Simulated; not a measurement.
**V_Mg-F_O (0) in a 54-atom cell of MgO (Fm-3m)**

Aim: the structure, spin and electronic states of V_Mg-F_O in MgO (Fm-3m) with charge 0. The model is a cell of 54 host atoms with 1 site emptied and F put on another atom's site.

Program: an electronic-structure code. Level of theory: plane-wave PAW DFT, r2SCAN; relaxation and single points of a defect supercell. Results are calculated unless marked as measured.

**1. Set-up**

The cell holds 53 atoms: 26 Mg, 26 O and 1 F. Its edges and angles: a = 8.925 Å, b = 8.925 Å, c = 8.925 Å, α = 60.0°, β = 60.0°, γ = 60.0°. It derives from MgO (space group Fm-3m). Nearest the centre at fractional (0.583, 0.583, 0.417): F28 at 1.05 Å, Mg33 at 2.35 Å, Mg45 at 2.35 Å, O32 at 2.35 Å, Mg35 at 2.35 Å, Mg47 at 2.35 Å, O44 at 2.35 Å, O34 at 2.35 Å.

Structure file:

```xyz
53
Lattice="0.0000 6.3112 6.3112 6.3112 0.0000 6.3112 6.3112 6.3112 0.0000" Properties=species:S:1:pos:R:3 pbc="T T T"
Mg    0.0000    0.0000    0.0000
O     2.1037    2.1037    2.1037
Mg    2.1037    2.1037    0.0000
O     4.2075    4.2075    2.1037
Mg    4.2075    4.2075    0.0000
O     6.3112    6.3112    2.1037
Mg    2.1037    0.0000    2.1037
O     4.2075    2.1037    4.2075
Mg    4.2075    2.1037    2.1037
O     6.3112    4.2075    4.2075
Mg    6.3112    4.2075    2.1037
O     8.4150    6.3112    4.2075
Mg    4.2075    0.0000    4.2075
O     6.3112    2.1037    6.3112
Mg    6.3112    2.1037    4.2075
O     8.4150    4.2075    6.3112
Mg    8.4150    4.2075    4.2075
O    10.5187    6.3112    6.3112
Mg    0.0000    2.1037    2.1037
O     2.1037    4.2075    4.2075
Mg    2.1037    4.2075    2.1037
O     4.2075    6.3112    4.2075
Mg    4.2075    6.3112    2.1037
O     6.3112    8.4150    4.2075
Mg    2.1037    2.1037    4.2075
O     4.2075    4.2075    6.3112
Mg    4.2075    4.2075    4.2075
F     6.3112    6.3112    6.3112
Mg    6.3112    6.3112    4.2075
O     8.4150    8.4150    6.3112
Mg    4.2075    2.1037    6.3112
O     6.3112    4.2075    8.4150
Mg    6.3112    4.2075    6.3112
O     8.4150    6.3112    8.4150
Mg    8.4150    6.3112    6.3112
O    10.5187    8.4150    8.4150
Mg    0.0000    4.2075    4.2075
O     2.1037    6.3112    6.3112
Mg    2.1037    6.3112    4.2075
O     4.2075    8.4150    6.3112
Mg    4.2075    8.4150    4.2075
O     6.3112   10.5187    6.3112
Mg    2.1037    4.2075    6.3112
O     4.2075    6.3112    8.4150
Mg    4.2075    6.3112    6.3112
O     6.3112    8.4150    8.4150
Mg    6.3112    8.4150    6.3112
O     8.4150   10.5187    8.4150
Mg    4.2075    4.2075    8.4150
O     6.3112    6.3112   10.5187
O     8.4150    8.4150   10.5187
Mg    8.4150    8.4150    8.4150
O    10.5187   10.5187   10.5187
```

The host's dielectric constants go in as inputs: 3.24 for the electrons alone, 10.37 with the ions, from a response run on this crystal (DFPT, PBEsol) at that run's own cell.

The cell's shortest repeat is 8.9 Å.

The total moment is held at 1 μB.

**2. Relaxing the atoms, r2SCAN**

Random displacements of about 0.05 Å break the site symmetry at the start, so that the relaxation can reach a distorted minimum if there is one. Forces are taken at one point at (¼, ¼, ¼). The electron count is odd, so at least one spin is unpaired; this run locks the moment at 1 μB.

Contents of q0_M1.relax/input.yaml:

```yaml
crystal:
  lattice:
    - [0.0, 2.10374764, 2.10374764]
    - [2.10374764, 0.0, 2.10374764]
    - [2.10374764, 2.10374764, 0.0]
  atoms:
    - { symbol: Mg, position: [0.0, 0.0, 0.0] }
    - { symbol: O, position: [0.5, 0.5, 0.5] }
  supercell: [3, 3, 3]
  defects: [{ vacancy: 50 }, { substitution: { at: 27, symbol: F } }]
basis:
  ecutwfc: 500
  xc_grid: 2
hamiltonian:
  xc: r2scan
  pseudopotentials: { kind: paw, paw: { folder: soft_1 } }
kpoints:
  mp_grid: { grid: [1, 1, 1], shift: [0.25, 0.25, 0.25] }
magnetization:
  spin_polarized: true
  initial_magnetization: 1
  spin_locking: { lock_magnetization: hard }
scf:
  occupations: { method: fixed }
  max_iter: 100
output:
  forces: true
  charged_corrections:
    epsilon: 3.24
    static_epsilon: 10.37
    defect_position: [0.583333, 0.583333, 0.416667]
relax:
  f_tol: 0.02
  max_steps: 80
  random_displacement: { amplitude: 0.05, seed: 8876 }
checkpoint:
  write: "../q0_M1.relax.run"
  compress: false
  write_wavefunctions: true
  write_every: 100000
```

The run is started by

```
> dft run input.yaml --threads 8 --pin off --max-ram 15073MiB --backend cpu --events-out ev --progress --plain --runs-dir out
```

Numbers of over 12 decimals in the logs are rounded to 6 here.

Log:

```text
[... repeated set-up lines and file paths are left out, and long positions are rounded to six places ...]
Warning: This run holds its total moment fixed (magnetization.spin_locking.lock_magnetization: hard) and mixes its density by anderson or broyden (scf.mixing.algorithm, typed or taken by auto). [...]
Engine: dft, aarch64-unknown-linux-gnu
Pseudopotentials: kind: paw
Pseudopotential: Mg, paw, valence charge 10, recommended cutoff 500 eV (meta_gga), soft_1/Mg.paw
Pseudopotential: O, paw, valence charge 6, recommended cutoff 500 eV (meta_gga), soft_1/O.paw
Pseudopotential: F, paw, valence charge 7, recommended cutoff 500 eV (meta_gga), soft_1/F.paw
Functional definition: r2SCAN
  parameter k0 = 0.174
  parameter k1 = 0.065
  parameter a1 = 4.9479
  exchange = r2scan_x(k0 = k0, k1 = k1, a1 = a1)
  correlation = r2scan_c
Crystal: 53 atoms, lattice volume = 502.776 Å³
Basis set: ecut = 500 eV, 12675 PW (Γ), exchange–correlation on 144×144×144 points (8 copies of the dense FFT grid, shifted against one another)
Bands: 265, of which v1, the nominal top of the filled ones, is band 212 counted from 1 (211 counted from 0)
Symmetry: 1 space group operations
k-points: 1
Non-local potential: Mg, projectors of the file, l = 0: 3, l = 1: 2, l = 2: 1
Non-local potential: O, projectors of the file, l = 0: 2, l = 1: 2, l = 2: 1
Non-local potential: F, projectors of the file, l = 0: 2, l = 1: 2, l = 2: 1
PAW form: soft (Blöchl's): semilocal exchange-correlation on the pseudo side does not see the compensation charge
PAW frozen core: Mg, regenerated for the run's functional (the file was generated under x = pbe(κ = 0.804, μ = 0.219515), c = pbe(β = 0.066725))
PAW frozen core: O, regenerated for the run's functional (the file was generated under x = pbe(κ = 0.804, μ = 0.219515), c = pbe(β = 0.066725))
PAW frozen core: F, regenerated for the run's functional (the file was generated under x = pbe(κ = 0.804, μ = 0.219515), c = pbe(β = 0.066725))
PAW one-centre angular grid: Mg, 302 points (default); XC on 224 Gauss nodes
PAW one-centre angular grid: O, 302 points (default); XC on 160 Gauss nodes
PAW one-centre angular grid: F, 302 points (default); XC on 160 Gauss nodes
Initial density: superposition of atomic densities (chi_scale 0.1, normalization cell, long waves kept (reshape's long-wave potential 0.46 eV rms))
Starting moments: Σ|m| = 1 μB on 53 of 53 sites
Initial wavefunctions: pseudopotential atomic-orbital guess
Functional: x = r2scan, c = r2scan; τ floored in thin density (d = 2e-4 eV/Å³)
SCF iter   1: F=—  HF=-65761.761637 eV  |F-HF|=—  |Δ(HF+E_count)|=         —  Δρ=7.24e-2 (↑5.22e-2 ↓7.24e-2)  dr2=7.78e1  dr2_τ=8.18e-1  dr2_m=9.39e-1  M=1.000 μB ∫|m|=1.075 μB  β_m=1.20  ethr=3.10e-3  ⟨swp⟩=5.0  Hψ=1530  notcnv=0  defer=102
preconditioner: auto → Resta (q_TF=auto, 2.651 Å⁻¹)  ε∞=3.0  [insulator: Δε(μ)=0.722 eV  Ē_g=17.011 eV  n_scr=168 (ndim 8)  ℏωp=24.3 eV  f_vac=0.002  ε∞_Penn≈3.0]
spin=Collinear: Resta preconditioning applied to the charge; magnetization (m = ρ↑ − ρ↓) channel mixes plain (no charge-response kernel on spin).
SCF iter   2: F=—  HF=-65756.559608 eV  |F-HF|=—  |Δ(HF+E_count)|=    5.20e0  Δρ=3.69e-2 (↑3.20e-2 ↓3.69e-2)  dr2=1.32e1  dr2_τ=2.87e-1  dr2_m=1.42e0  M=1.000 μB ∫|m|=1.145 μB  β_m=1.20  ethr=3.10e-3  ⟨swp⟩=4.5  Hψ=1263  notcnv=0  defer=103  κ⁻¹=1.0e0(r=1)
SCF iter   3: F=—  HF=-65758.515853 eV  |F-HF|=—  |Δ(HF+E_count)|=    1.96e0  Δρ=2.13e-2 (↑2.13e-2 ↓2.06e-2)  dr2=6.59e0  dr2_τ=6.06e-2  dr2_m=7.05e-2  M=1.000 μB ∫|m|=1.177 μB  β_m=1.20  ethr=3.10e-3  ⟨swp⟩=2.0  Hψ=786  notcnv=0  defer=102  κ⁻¹=6.4e-2(r=2)
SCF iter   4: F=—  HF=-65760.149024 eV  |F-HF|=—  |Δ(HF+E_count)|=    1.63e0  Δρ=2.55e-2 (↑1.05e-2 ↓2.55e-2)  dr2=5.05e0  dr2_τ=8.95e-2  dr2_m=6.38e-1  M=1.000 μB ∫|m|=1.254 μB  β_m=1.20  ethr=1.56e-3  ⟨swp⟩=2.5  Hψ=761  notcnv=0  defer=103  κ⁻¹=4.8e-2(r=3)
SCF iter   5: F=—  HF=-65760.317137 eV  |F-HF|=—  |Δ(HF+E_count)|=   1.68e-1  Δρ=1.72e-2 (↑9.05e-3 ↓1.72e-2)  dr2=3.16e0  dr2_τ=3.68e-2  dr2_m=1.84e-1  M=1.000 μB ∫|m|=1.212 μB  β_m=1.20  ethr=1.19e-3  ⟨swp⟩=2.0  Hψ=653  notcnv=0  defer=103  κ⁻¹=4.0e-3(r=4)
SCF iter   6: F=—  HF=-65760.981065 eV  |F-HF|=—  |Δ(HF+E_count)|=   6.64e-1  Δρ=2.04e-2 (↑4.77e-3 ↓2.04e-2)  dr2=2.73e0  dr2_τ=6.38e-2  dr2_m=4.78e-1  M=1.000 μB ∫|m|=1.251 μB  β_m=1.20  ethr=7.47e-4  ⟨swp⟩=2.5  Hψ=632  notcnv=0  defer=103  κ⁻¹=2.0e-3(r=5)
SCF iter   7: F=—  HF=-65760.973492 eV  |F-HF|=—  |Δ(HF+E_count)|=   7.57e-3  Δρ=1.53e-2 (↑3.62e-3 ↓1.53e-2)  dr2=1.58e0  dr2_τ=3.29e-2  dr2_m=2.57e-1  M=1.000 μB ∫|m|=1.216 μB  β_m=1.20  ethr=6.45e-4  ⟨swp⟩=2.0  Hψ=653  notcnv=0  defer=103  κ⁻¹=1.3e-3(r=6)
SCF iter   8: F=—  HF=-65760.935017 eV  |F-HF|=—  |Δ(HF+E_count)|=   3.85e-2  Δρ=1.12e-2 (↑2.39e-3 ↓1.12e-2)  dr2=8.71e-1  dr2_τ=1.51e-2  dr2_m=1.35e-1  M=1.000 μB ∫|m|=1.193 μB  β_m=1.20  ethr=3.74e-4  ⟨swp⟩=2.5  Hψ=616  notcnv=0  defer=103  κ⁻¹=5.4e-4(r=7)
SCF iter   9: F=—  HF=-65760.917891 eV  |F-HF|=—  |Δ(HF+E_count)|=   1.71e-2  Δρ=8.87e-3 (↑2.17e-3 ↓8.87e-3)  dr2=5.60e-1  dr2_τ=8.87e-3  dr2_m=8.61e-2  M=1.000 μB ∫|m|=1.186 μB  β_m=1.20  ethr=2.06e-4  ⟨swp⟩=2.0  Hψ=568  notcnv=0  defer=103  κ⁻¹=3.6e-4(r=8)
SCF iter  10: F=—  HF=-65760.890125 eV  |F-HF|=—  |Δ(HF+E_count)|=   2.78e-2  Δρ=6.35e-3 (↑1.75e-3 ↓6.35e-3)  dr2=3.04e-1  dr2_τ=4.27e-3  dr2_m=4.05e-2  M=1.000 μB ∫|m|=1.163 μB  β_m=1.20  ethr=1.32e-4  ⟨swp⟩=2.0  Hψ=532  notcnv=0  defer=103  κ⁻¹=1.2e-3(r=8)
SCF iter  11: F=—  HF=-65760.890590 eV  |F-HF|=—  |Δ(HF+E_count)|=   4.66e-4  Δρ=6.47e-3 (↑1.73e-3 ↓6.47e-3)  dr2=3.12e-1  dr2_τ=4.44e-3  dr2_m=4.23e-2  M=1.000 μB ∫|m|=1.162 μB  β_m=1.20  ethr=7.18e-5  ⟨swp⟩=1.0  Hψ=436  notcnv=0  defer=103  κ⁻¹=1.4e-6(r=8)
SCF iter  12: F=—  HF=-65760.895132 eV  |F-HF|=—  |Δ(HF+E_count)|=   4.54e-3  Δρ=6.31e-3 (↑1.78e-3 ↓6.31e-3)  dr2=3.08e-1  dr2_τ=4.22e-3  dr2_m=3.95e-2  M=1.000 μB ∫|m|=1.168 μB  β_m=1.20  ethr=7.18e-5  ⟨swp⟩=1.0  Hψ=436  notcnv=0  defer=101  κ⁻¹=2.0e-6(r=8)
SCF iter  13: F=—  HF=-65760.892405 eV  |F-HF|=—  |Δ(HF+E_count)|=   2.73e-3  Δρ=5.81e-3 (↑1.70e-3 ↓5.81e-3)  dr2=2.70e-1  dr2_τ=3.53e-3  dr2_m=3.30e-2  M=1.000 μB ∫|m|=1.168 μB  β_m=1.20  ethr=7.18e-5  ⟨swp⟩=1.5  Hψ=437  notcnv=0  defer=100  κ⁻¹=1.7e-6(r=8)
SCF iter  14: F=—  HF=-65760.912093 eV  |F-HF|=—  |Δ(HF+E_count)|=   1.97e-2  Δρ=9.92e-3 (↑1.44e-3 ↓9.92e-3)  dr2=6.28e-1  dr2_τ=9.94e-3  dr2_m=1.12e-1  M=1.000 μB ∫|m|=1.180 μB  β_m=1.20  ethr=6.39e-5  ⟨swp⟩=2.0  Hψ=538  notcnv=0  defer=103  κ⁻¹=8.3e-6(r=8)
[...]
SCF iter  11: F=—  HF=-65762.496589 eV  |F-HF|=—  |Δ(HF+E_count)|=   6.98e-7  Δρ=2.10e-5 (↑9.98e-6 ↓2.10e-5)  dr2=3.42e-6  dr2_τ=5.54e-8  dr2_m=3.49e-7  M=1.000 μB ∫|m|=1.160 μB  β_m=1.20  ethr=3.69e-9  ⟨swp⟩=1.5  Hψ=518  notcnv=0  defer=94  κ⁻¹=1.9e-6(r=8)
SCF iter  12: F=—  HF=-65762.496589 eV  |F-HF|=—  |Δ(HF+E_count)|=   3.42e-7  Δρ=2.10e-5 (↑5.95e-6 ↓2.10e-5)  dr2=3.35e-6  dr2_τ=5.49e-8  dr2_m=4.52e-7  M=1.000 μB ∫|m|=1.160 μB  β_m=1.20  ethr=8.08e-10  ⟨swp⟩=2.0  Hψ=521  notcnv=0  defer=94  κ⁻¹=3.4e-6(r=8)
SCF iter  13: F=—  HF=-65762.496589 eV  |F-HF|=—  |Δ(HF+E_count)|=   9.13e-8  Δρ=9.25e-6 (↑3.05e-6 ↓9.25e-6)  dr2=6.20e-7  dr2_τ=1.12e-8  dr2_m=9.50e-8  M=1.000 μB ∫|m|=1.160 μB  β_m=1.20  ethr=7.92e-10  ⟨swp⟩=1.0  Hψ=436  notcnv=0  defer=94  κ⁻¹=3.9e-5(r=8)
SCF iter  14: F=—  HF=-65762.496590 eV  |F-HF|=—  |Δ(HF+E_count)|=   3.25e-8  Δρ=4.96e-6 (↑1.51e-6 ↓4.96e-6)  dr2=1.51e-7  dr2_τ=3.15e-9  dr2_m=2.58e-8  M=1.000 μB ∫|m|=1.160 μB  β_m=1.20  ethr=1.47e-10  ⟨swp⟩=1.5  Hψ=487  notcnv=0  defer=94  κ⁻¹=3.7e-5(r=8)
SCF iter  15: F=—  HF=-65762.496590 eV  |F-HF|=—  |Δ(HF+E_count)|=   1.52e-8  Δρ=4.50e-6 (↑5.88e-7 ↓4.50e-6)  dr2=1.52e-7  dr2_τ=2.35e-9  dr2_m=2.18e-8  M=1.000 μB ∫|m|=1.160 μB  β_m=1.20  ethr=2.36e-11  ⟨swp⟩=3.0  Hψ=1356  notcnv=0  κ⁻¹=4.0e-6(r=8)
SCF iter  16: F=—  HF=-65762.496590 eV  |F-HF|=—  |Δ(HF+E_count)|=  5.82e-10  Δρ=1.30e-6 (↑4.39e-7 ↓1.30e-6)  dr2=1.26e-8  dr2_τ=2.20e-10  dr2_m=1.67e-9  M=1.000 μB ∫|m|=1.160 μB  β_m=1.20  ethr=2.36e-11  ⟨swp⟩=2.0  Hψ=1016  notcnv=0  κ⁻¹=9.0e-7(r=8)
SCF iter  17: F=-65762.496590 eV  HF=-65762.496590 eV  |F-HF|=1.95e-9  |Δ(HF+E_count)|=   1.78e-9  Δρ=7.25e-7 (↑2.01e-7 ↓7.25e-7)  dr2=3.59e-9  dr2_τ=6.08e-11  dr2_m=5.48e-10  M=1.000 μB ∫|m|=1.160 μB  ethr=2.97e-12  ⟨swp⟩=2.0  Hψ=961  notcnv=0
SCF 8 converged in 17 iterations: F = -65762.496590 eV  dr2 = 3.59e-9
relax step   8: F+E_penalty+E_count = -65762.49658953 eV  Δ(F+E_penalty+E_count) = -1.470e-3 eV  max|allowed force component| = 1.162e-2 eV/Å  Δτ_max = 0.0054 Å  (17 SCF iters, accepted)
NSCF: frozen V_eff on 1 k-points
the band table was solved once a step of the walk had ended and its energy, with any forces and stress, was formed, with the checks that follow a solve (2257 applications of the Hamiltonian). They found nothing against the state; [...]
iter 1 solved again at ethr=1.00e-12 eV; its pass at ethr=3.10e-3 eV (dr2=3.65e-9 eV) is discarded
SCF iter   1: F=—  HF=-65762.496590 eV  |F-HF|=—  |Δ(HF+E_count)|=         —  Δρ=7.27e-7 (↑2.01e-7 ↓7.27e-7)  dr2=3.62e-9  dr2_τ=6.13e-11  dr2_m=5.47e-10  M=1.000 μB ∫|m|=1.160 μB  β_m=1.20  ethr=1.00e-12  ⟨swp⟩=2.5  Hψ=1872  notcnv=0
SCF iter   2: F=—  HF=-65762.496590 eV  |F-HF|=—  |Δ(HF+E_count)|=  8.73e-11  Δρ=7.76e-7 (↑2.63e-7 ↓7.76e-7)  dr2=2.97e-9  dr2_τ=1.00e-10  dr2_m=9.06e-10  M=1.000 μB ∫|m|=1.160 μB  β_m=1.20  ethr=1.00e-12  ⟨swp⟩=2.0  Hψ=842  notcnv=0  κ⁻¹=1.0e0(r=1)
SCF iter   3: F=—  HF=-65762.496590 eV  |F-HF|=—  |Δ(HF+E_count)|=  3.06e-10  Δρ=7.60e-7 (↑1.75e-7 ↓7.60e-7)  dr2=4.13e-9  dr2_τ=7.25e-11  dr2_m=6.57e-10  M=1.000 μB ∫|m|=1.160 μB  β_m=1.20  ethr=1.00e-12  ⟨swp⟩=2.0  Hψ=831  notcnv=0  κ⁻¹=6.8e-2(r=2)
SCF iter   4: F=—  HF=-65762.496590 eV  |F-HF|=—  |Δ(HF+E_count)|=  1.75e-10  Δρ=1.09e-6 (↑1.26e-7 ↓1.09e-6)  dr2=8.46e-9  dr2_τ=1.36e-10  dr2_m=1.34e-9  M=1.000 μB ∫|m|=1.160 μB  β_m=1.20  ethr=1.00e-12  ⟨swp⟩=2.0  Hψ=944  notcnv=0  κ⁻¹=6.4e-3(r=3)
SCF iter   5: F=-65762.496590 eV  HF=-65762.496590 eV  |F-HF|=8.73e-11  |Δ(HF+E_count)|=  5.82e-11  Δρ=2.26e-7 (↑1.03e-7 ↓2.26e-7)  dr2=3.43e-10  dr2_τ=6.30e-12  dr2_m=4.75e-11  M=1.000 μB ∫|m|=1.160 μB  ethr=1.00e-12  ⟨swp⟩=1.5  Hψ=749  notcnv=0
SCF 9 converged in 5 iterations: F = -65762.496590 eV  dr2 = 3.43e-10
NSCF: frozen V_eff on 1 k-points
the band table was solved once a step of the walk had ended and its energy, with any forces and stress, was formed, with the checks that follow a solve (1583 applications of the Hamiltonian). They found nothing against the state; [...]
SCF converged after 5 iterations
Stability not checked: this state was not tested for a lower state beside it, because the mixer in use, unlike msr1, does not test its closes by its own steps (another_mixer; see scf.mixing.algorithm and scf.lower_state_search)
Magnetization: 1.0000 μB (212.0000 up, 211.0000 down)
Absolute magnetization: 1.1586 μB (∫|ρ↑−ρ↓|, with the PAW one-centre terms)
Spin contamination: 0.0023 ħ² per cell (⟨S²⟩ above its minimum at these occupations)
Per-site moments (μB) at R_I (Å): [(0.000833256, 0.838821), (0.031133, 0.864568), (-0.000243346, 0.864568), [... 50 left out ...]
Free energy (F): -65762.496590 eV
Harris-Foulkes:  -65762.496590 eV  (|F-HF|=8.73e-11)
Internal energy: -65762.496590 eV  (E = F + TS)
E sigma→0 (E₀):  -65762.496590 eV
Fermi energy:    7.479740 (↑ 7.330860, ↓ 7.479740) eV
--- Per-component energies (eV) ---
  E_band       = -8309.236863
  E_kinetic    = 6553.663441
  E_local      = -45715.881116  (includes V_loc(G=0)·N_el)
  E_nonlocal   = 6501.514107
  E_hartree    = 15334.505207
  E_xc         = -2639.642394
  E_vxc        = -3805.265794  (∫ρ·V_xc dr)
  E_paw        = -12406.765301  (= ΣΔE_a)
  E_vpaw       = -2757.045069  (= ΣTr[D̂ρ^β])
  E_aug_tail   = 0.007295  (compensation charges beyond the density's cutoff)
  E_vtau       = 244.759801  (kinetic-family band-sum trace: ∫τ·v_τ [+ j·A + Jᵃ·Aᵃ] dr)
  E_ewald      = -33388.354558
  E_core_change = -1.543271  (= ΣΔE_core)
  E_smearing   = -0.000000  (= −TS)
  E_closure    = -0.000000  (closes the sum)
  Σ components = -65762.496590   (vs F -65762.496590, Δ=0.00e0)
--- Forces (eV/Å), atoms counted from 1 ---
  atom   1  Mg     0.00585122    -0.00107293     0.01075763
  atom   2  O     -0.00415753     0.00410073     0.00173275
  [... 25 atoms left out ...]
  atom  28  F     -0.00287274    -0.00045295     0.00137646
  atom  29  Mg     0.00154308    -0.00104905     0.00140680
  [... 2 atoms left out ...]
  atom  32  O     -0.00108352    -0.00288979    -0.00057180
  atom  33  Mg    -0.00137431    -0.00125016     0.00524737
  atom  34  O     -0.00185605    -0.00040701    -0.00118075
  atom  35  Mg    -0.00039933    -0.00055678    -0.00481757
  [... 8 atoms left out ...]
  atom  44  O     -0.00422324    -0.00389746    -0.00396692
  atom  45  Mg     0.00291551    -0.00308604     0.00715080
  atom  46  O      0.00251145     0.00070442    -0.00207007
  atom  47  Mg     0.00040536     0.00193241     0.00117473
  [... 6 atoms left out ...]
  max |Σ_I F_I| component: 1.87e-2 eV/Å
--- Band table (eV) ---
  k-point 0 ↑: bands = ["-67.9139", "-67.8725", "-67.8544", "-67.8460", [... 257 left out ...] "20.8758", "20.9298", "21.0325", "21.0878"]
  k-point 0 ↓: bands = ["-67.9144", "-67.8728", "-67.8547", "-67.8461", [... 257 left out ...] "20.9307", "20.9596", "21.0614", "21.1176"]
--- Relaxed structure (8 steps of the walk, 7 accepted, 0 SCFs on fresh bases) ---
  F+E_penalty+E_count = -65762.49658953 eV   max|allowed force component| = 1.162e-2 eV/Å
  atoms:
    - { symbol: Mg, position: [0.003994, 0.001064, -0.001281] }
    - { symbol: O, position: [0.167410, 0.166924, 0.166076] }
    [... 25 atoms left out ...]
    - { symbol: F, position: [0.493077, 0.491653, 0.508019] }
    - { symbol: Mg, position: [0.329810, 0.328276, 0.671221] }
    [... 2 atoms left out ...]
    - { symbol: O, position: [0.490493, 0.841654, 0.157724] }
    - { symbol: Mg, position: [0.332852, 0.675575, 0.323930] }
    - { symbol: O, position: [0.490513, 0.841564, 0.511014] }
    - { symbol: Mg, position: [0.332494, 0.674843, 0.668262] }
    [... 8 atoms left out ...]
    - { symbol: O, position: [0.843162, 0.488355, 0.158386] }
    - { symbol: Mg, position: [0.676423, 0.331264, 0.324491] }
    - { symbol: O, position: [0.842584, 0.489588, 0.510035] }
    - { symbol: Mg, position: [0.674959, 0.331237, 0.668332] }
    [... 6 atoms left out ...]
```

Elapsed: 3.6 min, on 8 threads of Arm Neoverse V1, shared host; peak memory 2.5 GiB.

Relaxation path:

```tsv
step	energy less that of the first step (eV)	largest force component (eV/Å)
1	0.0000	1.6302
2	-1.1804	0.6814
3	-1.5877	0.1413
4	-1.5984	0.0687
5	-1.6008	0.0524
6	-1.6017	0.0548
7	-1.5991	0.1144
8	-1.6032	0.0116
```

Relaxation step 7 was tried and not accepted.

The atoms that moved most (Å, from the sites as typed, ahead of the random displacement, the mean shift of all atoms taken out):

```tsv
atom	dx	dy	dz	length
O34	0.124	0.004	-0.015	0.125
O44	-0.123	0.004	-0.018	0.124
O32	-0.001	-0.122	-0.014	0.123
O46	0.000	0.116	-0.014	0.117
F28	0.001	0.002	-0.103	0.103
O50	0.002	-0.008	0.096	0.096
Mg37	0.000	0.036	-0.075	0.083
Mg33	0.000	-0.068	0.046	0.082
```

The largest force component ends at 0.0116 eV/Å, within the tolerance of 0.02 eV/Å. The energy fell by 1.60 eV, counted from the randomly displaced start.

The atoms nearest to the centre after the run:

```tsv
atom	distance (Å)
F28	1.148
Mg33	2.385
Mg35	2.388
Mg47	2.392
Mg45	2.393
O32	2.454
O34	2.458
O46	2.458
O44	2.460
```

(Part 1 of 2 ends here.)

[Logs are printed without paths, hosts, clocks, repeated set-up lines and the standing remarks that a program may print on its own settings, such as how far it seeks lower states.]

[Hosts, paths, dates, database ids (printed as entryN), source tags and the programs' standing remarks are cut or masked in the printed files.]

[A defect's name tells the site on which it was built; relaxed atoms can leave that site.]

[For some hosts the program warned that the k-mesh of the response run may be too coarse for force constants and the static dielectric constant; such warnings are not shown here.]
